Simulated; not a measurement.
# The substitutional impurity B_O in MgO (Fm-3m) at charge 0, part 2 of 2

One charge state (0) of a substitutional impurity in MgO (Fm-3m), run in a cell of 54 host atoms with 1 O taken out and 1 B put in.

Plane-wave PAW DFT, r2SCAN; relaxation and single points of a defect supercell.

So far: The starting structure; Geometry, r2SCAN.

### Step 2. Geometry, r2SCAN (continued)

Level of this step: plane-wave PAW DFT, r2SCAN; relaxation of all atoms of a defect supercell; PAW set soft_1.

Step by step:

| step | energy less that of the first step (eV) | largest force component (eV/Å) |
| --- | --- | --- |
| 1 | 0.0000 | 2.5586 |
| 2 | -0.9760 | 0.9814 |
| 3 | -1.3339 | 0.0556 |
| 4 | -1.3292 | 0.1010 |
| 5 | -1.3366 | 0.0124 |

Relaxation step 4 was tried and not accepted.

The atoms that moved most (Å, from the sites as typed, ahead of the random displacement, the mean shift of all atoms taken out):

| atom | dx | dy | dz | length |
| --- | --- | --- | --- | --- |
| Mg35 | 0.110 | 0.008 | 0.006 | 0.110 |
| Mg45 | -0.110 | -0.006 | -0.006 | 0.110 |
| Mg47 | 0.007 | 0.105 | 0.001 | 0.105 |
| Mg33 | -0.007 | -0.104 | -0.001 | 0.105 |
| Mg29 | -0.007 | -0.001 | -0.104 | 0.104 |
| Mg51 | 0.006 | 0.002 | 0.104 | 0.104 |
| O30 | 0.026 | 0.026 | 0.001 | 0.037 |
| O34 | 0.026 | 0.001 | 0.026 | 0.037 |

The largest force component ends at 0.0124 eV/Å, within the tolerance of 0.02 eV/Å. The energy fell by 1.34 eV, counted from the randomly displaced start.

Neighbours of B28 at the end:

| atom | distance (Å) |
| --- | --- |
| Mg29 | 2.208 |
| Mg51 | 2.208 |
| Mg33 | 2.208 |
| Mg47 | 2.208 |
| Mg35 | 2.213 |
| Mg45 | 2.214 |
| O12 | 3.004 |
| O16 | 3.004 |
| O40 | 3.004 |
| O44 | 3.004 |
| O10 | 3.010 |
| O46 | 3.010 |
| O32 | 3.011 |
| O24 | 3.011 |
| O30 | 3.012 |
| O26 | 3.012 |

### Step 3. Levels and charges at this geometry

The relaxed structure is kept and the sampling changed to a 2×2×2 shifted mesh. This run also reports how far each state near the gap is spread, and the spin density at the nuclei.

The sampling is now a 2×2×2 shifted mesh.

The input, q0_M1.point/input.yaml:

```yaml
crystal:
  checkpoint: "../q0_M1.relax.run"
  host: checkpoint
basis:
  ecutwfc: 500
  xc_grid: 2
hamiltonian:
  xc: r2scan
  pseudopotentials: { kind: paw, paw: { folder: soft_1 } }
kpoints:
  mp_grid: { grid: [2, 2, 2], shift: [0.5, 0.5, 0.5] }
magnetization:
  spin_polarized: true
  initial_magnetization: 1
  spin_locking: { lock_magnetization: hard }
scf:
  occupations: { method: fermi_dirac, width: 0.01 }
  max_iter: 60
output:
  forces: true
  eigenvalues: true
  charged_corrections:
    epsilon: 3.24
    static_epsilon: 10.37
    defect_position: [0.5, 0.5, 0.5]
  eigenstates: { localisation: true }
  populations: true
  efg: {}
checkpoint:
  read: "../q0_M1.relax.run"
  write: "../q0_M1.point.run"
  compress: false
  write_wavefunctions: false
  write_every: 100000
```

Run with:

```
$ dft run input.yaml --threads 4 --pin off --max-ram 15073MiB --backend cpu --events-out ev --progress --plain --runs-dir out
```

Numbers of over 12 decimals in the logs are rounded to 6 here.

Log:

```text
[...]
crystal.checkpoint: the structure is that of <dir>, a `relax` run, at its step 5: its result, under r2scan at a charge of 0 e; 54 atoms read, 0 with a starting moment; crystal.structure_sha256 for this input is
[...]
Crystal: 54 atoms, lattice volume = 502.776 Å³
Basis set: ecut = 500 eV, 12675 PW (Γ), exchange–correlation on 144×144×144 points (8 copies of the dense FFT grid, shifted against one another)
Bands: 269, of which v1, the nominal top of the filled ones, is band 215 counted from 1 (214 counted from 0)
Symmetry: 1 space group operations
[...]
k-points: 4 of 8 (time reversal used)
[...]
Stability of the state it starts from, as read at its close in the collinear treatment: not read, because the mixer in use, unlike msr1, does not test its closes by its own steps (another_mixer); its run was given moments
Starting moments: Σ|m| = 1 μB on 54 of 54 sites; this step starts from the density that it was given
[...]
SCF iter  16: F=-67033.645831 eV  HF=-67033.645831 eV  |F-HF|=3.62e-9  |Δ(HF+E_count)|=   5.62e-7  Δρ=4.01e-7 (↑3.90e-7 ↓4.01e-7)  dr2=1.45e-9  dr2_τ=2.50e-11  dr2_m=1.10e-10  M=1.000 μB ∫|m|=2.163 μB  ethr=1.65e-12  ⟨swp⟩=7.4  Hψ=8574  notcnv=0
SCF 1 converged in 16 iterations: F = -67033.645831 eV  dr2 = 1.45e-9
[...]
this state was not tested for a lower state beside it, because the mixer in use, unlike msr1, does not test its closes by its own steps (another_mixer; see scf.mixing.algorithm and scf.lower_state_search)
SCF converged after 16 iterations
Magnetization: 1.0000 μB (215.0000 up, 214.0000 down)
Absolute magnetization: 2.1539 μB (∫|ρ↑−ρ↓|, with the PAW one-centre terms)
[...]
Per-site moments (μB) at R_I (Å): [(-2.8853772798535883e-6, 0.859889), (0.000298799, 0.866133), (-3.546300315115757e-5, 0.858073), [... 51 left out ...]
Free energy (F): -67033.645831 eV
[...]
Internal energy: -67033.645831 eV  (E = F + TS)
E sigma→0 (E₀):  -67033.645831 eV
Fermi energy:    10.862342 (↑ 10.799142, ↓ 10.949749) eV
[...]
--- Forces (eV/Å), atoms counted from 1 ---
  atom   1  Mg    -0.00075386    -0.00126076     0.00024938
  atom   2  O     -0.00411701     0.00495419     0.00691886
  [... 9 atoms left out ...]
  atom  12  O     -0.00879624     0.01253215     0.00138990
  [... 15 atoms left out ...]
  atom  28  B     -0.00353882    -0.00000785     0.00253475
  atom  29  Mg     0.06217370     0.01917590    -0.02310622
  [... 3 atoms left out ...]
  atom  33  Mg     0.06166156    -0.01942647     0.01861808
  [... 1 atom left out ...]
  atom  35  Mg     0.01952232    -0.06490186    -0.05245799
  [... 4 atoms left out ...]
  atom  40  O      0.00530637    -0.00326740    -0.00859801
  [... 3 atoms left out ...]
  atom  44  O      0.00819948    -0.01083298    -0.00306714
  atom  45  Mg    -0.01535524     0.05747926     0.05396683
  [... 1 atom left out ...]
  atom  47  Mg    -0.05918369     0.01825412    -0.01626928
  [... 3 atoms left out ...]
  atom  51  Mg    -0.05281592    -0.02195152     0.02053598
  [... 3 atoms left out ...]
  max |Σ_I F_I| component: 2.56e-2 eV/Å
--- PAW observables at the nuclei: V_zz in 10²¹ V/m², potentials from the cell's mean, atoms counted from 1 ---
  [... 22 lines on atoms farther from the defect left out ...]
  atom  12  O  V_zz =    +0.562913   η = 0.7122   by run symmetry: allowed
            electrostatic potential = -624.336569 V   contact ρ = 2153.607164 e/Å³   contact ρ_s (e/Å³): all electrons -0.023330, valence -0.023071
  [... 30 lines on atoms farther from the defect left out ...]
  atom  28  B  V_zz =    +0.145321   η = 0.5442   by run symmetry: allowed
[...]
atom  29  Mg V_zz =    -1.209610   η = 0.0090   by run symmetry: allowed
[...]
atom  33  Mg V_zz =    -1.206403   η = 0.0080   by run symmetry: allowed
[...]
atom  35  Mg V_zz =    -1.329176   η = 0.0025   by run symmetry: allowed
[...]
atom  40  O  V_zz =    +0.562857   η = 0.7066   by run symmetry: allowed
[...]
atom  44  O  V_zz =    +0.561506   η = 0.7222   by run symmetry: allowed
[...]
atom  45  Mg V_zz =    -1.328547   η = 0.0030   by run symmetry: allowed
[...]
atom  47  Mg V_zz =    -1.209155   η = 0.0100   by run symmetry: allowed
[...]
atom  51  Mg V_zz =    -1.205485   η = 0.0054   by run symmetry: allowed
[...]
--- Band table (eV; the first three rows and the last of 8) ---
[...]
[... further k-points left out ...]
--- Löwdin populations: 54 sites ---
  site symbol       q [e]    m [muB]
     0     Mg      8.4294    -0.0000
     1      O      7.4249     0.0003
  [... 9 atoms left out ...]
    11      O      7.4123     0.0000
  [... 15 atoms left out ...]
    27      B      4.6567     0.8442
    28     Mg      8.4354     0.0124
  [... 3 atoms left out ...]
    32     Mg      8.4354     0.0124
  [... 1 atom left out ...]
    34     Mg      8.4377    -0.0226
  [... 4 atoms left out ...]
    39      O      7.4123    -0.0000
  [... 3 atoms left out ...]
    43      O      7.4124     0.0000
    44     Mg      8.4377    -0.0226
  [... 1 atom left out ...]
    46     Mg      8.4354     0.0124
  [... 3 atoms left out ...]
    50     Mg      8.4354     0.0124
  [... 3 atoms left out ...]
  spilling = 0.008551 (of n_electrons = 429.000000)
```

Wall time 4.1 min (4 threads of Arm Neoverse V2, shared host); peak memory 3.9 GiB; 16 min of CPU time.

Reading the cycles: dr2 is the Hartree energy of the density residual (eV), the measure of convergence; HF is the Harris–Foulkes estimate of the energy, which meets the free energy F at convergence.

Under r2SCAN at a 2×2×2 shifted mesh the largest force component on this structure is 0.06 eV/Å.

States next to the filling edge at the first k-point, on the run's own zero (eigenstates.tsv). The participation number counts the atoms that a state is spread over, of 54; bands count from 0.

| spin | band | energy (eV) | occupation | participation | largest share on | share |
| --- | --- | --- | --- | --- | --- | --- |
| down | 208 | 7.311 | 1.00 | 24.6 | O2 | 0.07 |
| down | 209 | 7.316 | 1.00 | 21.9 | O10 | 0.08 |
| down | 210 | 7.323 | 1.00 | 27.8 | B28 | 0.07 |
| down | 211 | 7.548 | 1.00 | 27.8 | O52 | 0.05 |
| down | 212 | 7.556 | 1.00 | 28.3 | O52 | 0.05 |
| down | 213 | 10.049 | 1.00 | 3.3 | B28 | 0.53 |
| down | 214 | 12.021 | 0.00 | 3.6 | B28 | 0.51 |
| down | 215 | 12.133 | 0.00 | 3.4 | B28 | 0.52 |
| down | 216 | 14.092 | 0.00 | 52.5 | O6 | 0.02 |
| down | 217 | 15.918 | 0.00 | 52.5 | O2 | 0.03 |
| down | 218 | 16.468 | 0.00 | 51.2 | O2 | 0.03 |
| up | 209 | 7.297 | 1.00 | 23.3 | O54 | 0.07 |
| up | 210 | 7.301 | 1.00 | 22.1 | O2 | 0.08 |
| up | 211 | 7.536 | 1.00 | 27.6 | O48 | 0.05 |
| up | 212 | 7.540 | 1.00 | 27.8 | O36 | 0.05 |
| up | 213 | 9.803 | 1.00 | 3.3 | B28 | 0.53 |
| up | 214 | 9.923 | 1.00 | 3.3 | B28 | 0.53 |
| up | 215 | 11.872 | 0.00 | 3.4 | B28 | 0.52 |
| up | 216 | 14.068 | 0.00 | 52.5 | O14 | 0.02 |
| up | 217 | 15.898 | 0.00 | 52.6 | O2 | 0.03 |
| up | 218 | 16.447 | 0.00 | 51.0 | O10 | 0.03 |
| up | 219 | 16.522 | 0.00 | 51.3 | O50 | 0.03 |

Under r2SCAN at the first k-point of a 2×2×2 shifted mesh, the highest filled state is spin down, spread over 3 of 54 atoms, and the lowest empty one, 1.82 eV above it, is spin up, spread over 3 of 54 atoms.

Valence electrons by atom (Löwdin), nearest atoms first, with the excess over far atoms of the same element, which can also hold differences between inequivalent host sites (the log counts sites from 0):

| atom | distance from the centre (Å) | electrons | excess |
| --- | --- | --- | --- |
| B28 | 0.00 | 4.657 | - |
| Mg47 | 2.20 | 8.435 | 0.001 |
| Mg29 | 2.21 | 8.435 | 0.001 |
| Mg51 | 2.21 | 8.435 | 0.001 |
| Mg45 | 2.21 | 8.438 | 0.003 |
| Mg33 | 2.21 | 8.435 | 0.001 |
| Mg35 | 2.22 | 8.438 | 0.003 |
| O40 | 3.00 | 7.412 | -0.013 |

The largest moments in the atoms' spheres: B28 0.41, O32 0.04, O24 0.04, O10 0.04, O46 0.04, Mg35 -0.03 μB.

Contact couplings A = (2/3) μ0 ge μB gN μN ρs / (2S h), for each element's most abundant magnetic isotope:

| atom | isotope | distance from the centre (Å) | contact spin density (e/Å³) | A (MHz) |
| --- | --- | --- | --- | --- |
| Mg35 | 25Mg | 2.22 | -1.14 | 46.2 |
| Mg45 | 25Mg | 2.21 | -1.14 | 46.1 |
| Mg29 | 25Mg | 2.21 | 0.938 | -38.0 |
| Mg51 | 25Mg | 2.21 | 0.937 | -38.0 |
| Mg33 | 25Mg | 2.21 | 0.936 | -38.0 |
| Mg47 | 25Mg | 2.20 | 0.936 | -38.0 |
| O10 | 17O | 3.01 | 0.352 | -31.6 |
| O46 | 17O | 3.01 | 0.352 | -31.6 |
| O32 | 17O | 3.01 | 0.350 | -31.5 |
| O24 | 17O | 3.01 | 0.350 | -31.5 |

From the caveats of place-levels on the r2SCAN run of this state at a 2×2×2 shifted mesh, each cut to its opening words:

- charge 0 (1 μB): its alignment with the host at atomic sites is doubtful: the cell is too small to show whether the defect's potential has decayed: take a larger one
- charge 0 (1 μB): flagged: stability check not made

### Step 4. Outcome

```
charge                                                                 : 0
total moment                                                           : 1.00 μB, locked in the input
energy over the lowest state of this charge, uncorrected               : 0.35 eV
energy gained in the first finished relaxation of this state as set up : 1.34 eV, from the randomly displaced start
largest displacement from the ideal sites                              : 0.11 Å
neighbours of B28                                                      : Mg 2.21, Mg 2.21, Mg 2.21, Mg 2.21, Mg 2.21, Mg 2.21 Å
move of B28 off its site                                               : 0.00 Å
highest filled state at the first k-point                              : spin down, spread over 3 of 54 atoms
lowest empty state at the first k-point                                : 1.82 eV above it, spin up, spread over 3 of 54 atoms
largest moment in an atom's sphere                                     : 0.41 μB on B28
largest contact hyperfine coupling                                     : 46 MHz (25Mg, Mg35)
```

What this shows: At charge 0 the cell relaxes by 1.34 eV from its start (a figure that depends in part on that start) in its first finished relaxation; after the last one (r2SCAN) atoms stand up to 0.11 Å from the ideal sites; at the first k-point the highest filled state is spread over 3 of 54 atoms and the lowest empty one lies 1.82 eV above it. place-levels (r2SCAN) holds charge 0 at 3 μB (lowest) and 1 μB (0.35 eV over the lowest), and puts (+1/0) at 1.72 eV and (0/−1) at 4.30 eV above the valence top, with a gap of 5.68 eV. Another run of this charge, with another spin or start, lies 0.35 eV lower under r2SCAN at a 2×2×2 shifted mesh, so this is not the ground state. The energy fell by 1.337 eV from the randomly displaced start; against the sites as typed, Mg35 ends farthest off, by 0.11 Å, once the mean shift is taken out. Limits: the images are only 8.9 Å apart; r2SCAN makes the gap too small and tends to spread out bound carriers.

[Logs are printed without paths, hosts, clocks, repeated set-up lines and the standing remarks that a program may print on its own settings, such as how far it seeks lower states.]

[Hosts, paths, dates, database ids (printed as entryN), source tags and the programs' standing remarks are cut or masked in the printed files.]

[A defect's name tells the site on which it was built; relaxed atoms can leave that site.]

[For some hosts the program warned that the k-mesh of the response run may be too coarse for force constants and the static dielectric constant; such warnings are not shown here.]
